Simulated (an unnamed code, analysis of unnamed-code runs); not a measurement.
# Calculated records

**Moving an added hole between Cl sites in RbNiCl3 (P6_3/mmc)**

The cell holds 60 atoms: 12 Rb, 12 Ni and 36 Cl. Its edges and angles: a = 11.967 Å, b = 11.967 Å, c = 11.697 Å, α = 90.0°, β = 90.0°, γ = 120.0°. It derives from RbNiCl3 (space group P6_3/mmc). Nearest the centre at fractional (0.254, 0.588, 0.625): Cl47 at 1.48 Å, Ni38 at 1.67 Å, Cl49 at 2.01 Å, Ni41 at 2.14 Å, Cl56 at 2.77 Å, Cl43 at 2.79 Å, Cl13 at 3.26 Å, Rb31 at 3.32 Å. The cell carries charge +1.

| Quantity | Value |
| --- | --- |
| method | plane-wave PAW DFT, PBEsol+U; relaxation of all atoms of a supercell at fixed charge in a uniform background; PAW set soft_1 (and 3 further levels or steps) |
| program | unnamed code and analysis of the unnamed code runs 0.2.0 |
| settings of one run | cutoff 420 eV, 1×1×1 k-mesh, smearing width 0.01 eV, sites (46, 48), host order antiferromagnetic in the unit cell, high spin, PAW set soft 1, cell from the host's, relaxed in a run of its own, Hubbard terms Ni d U_eff 4.5 eV; Cl p U_eff 7 eV |
| cost | 14 runs, 46 min in all on 4 threads of Arm Neoverse V2, shared host (the runs of this entry) |
| notes | In doubt: warnings of the run leave room for a lower electronic state (unnamed code), so energies may not be the lowest and differences between runs may mislead. The cell carries charge +1 in a uniform background. The run is spin-polarised, with a total moment of 1.00 μB a cell (absolute 24.54). One k-point samples the zone, so gaps and level spacings can miss the band edges. A straight line need not be the lowest path, so the true barrier at this U can be lower, or higher if the ends can still break their symmetry; the top can also fall between the computed points, which would raise it. The magnetic order was assumed and need not be the ground state. The total moment is locked, so a carrier of the other spin direction was not tried. |
| barrier forward | 0.50 eV |
| barrier backward | 0.50 eV |
| distance of the two sites without the carrier | 3.28 Å |
| carrier at the midpoint | on one site |

On this line the hole must cross 0.50 eV to hop 3.28 Å; both ends have the same energy within 0.005 eV. At the midpoint the lowest state found keeps the carrier on one site, so the two localised curves cross in a cusp. This suggests weak coupling and a hop slower than the barrier alone implies, though U itself penalises the shared state.

[Hosts, paths, dates, database ids (printed as entryN), source tags and the programs' standing remarks are cut or masked in the printed files.]
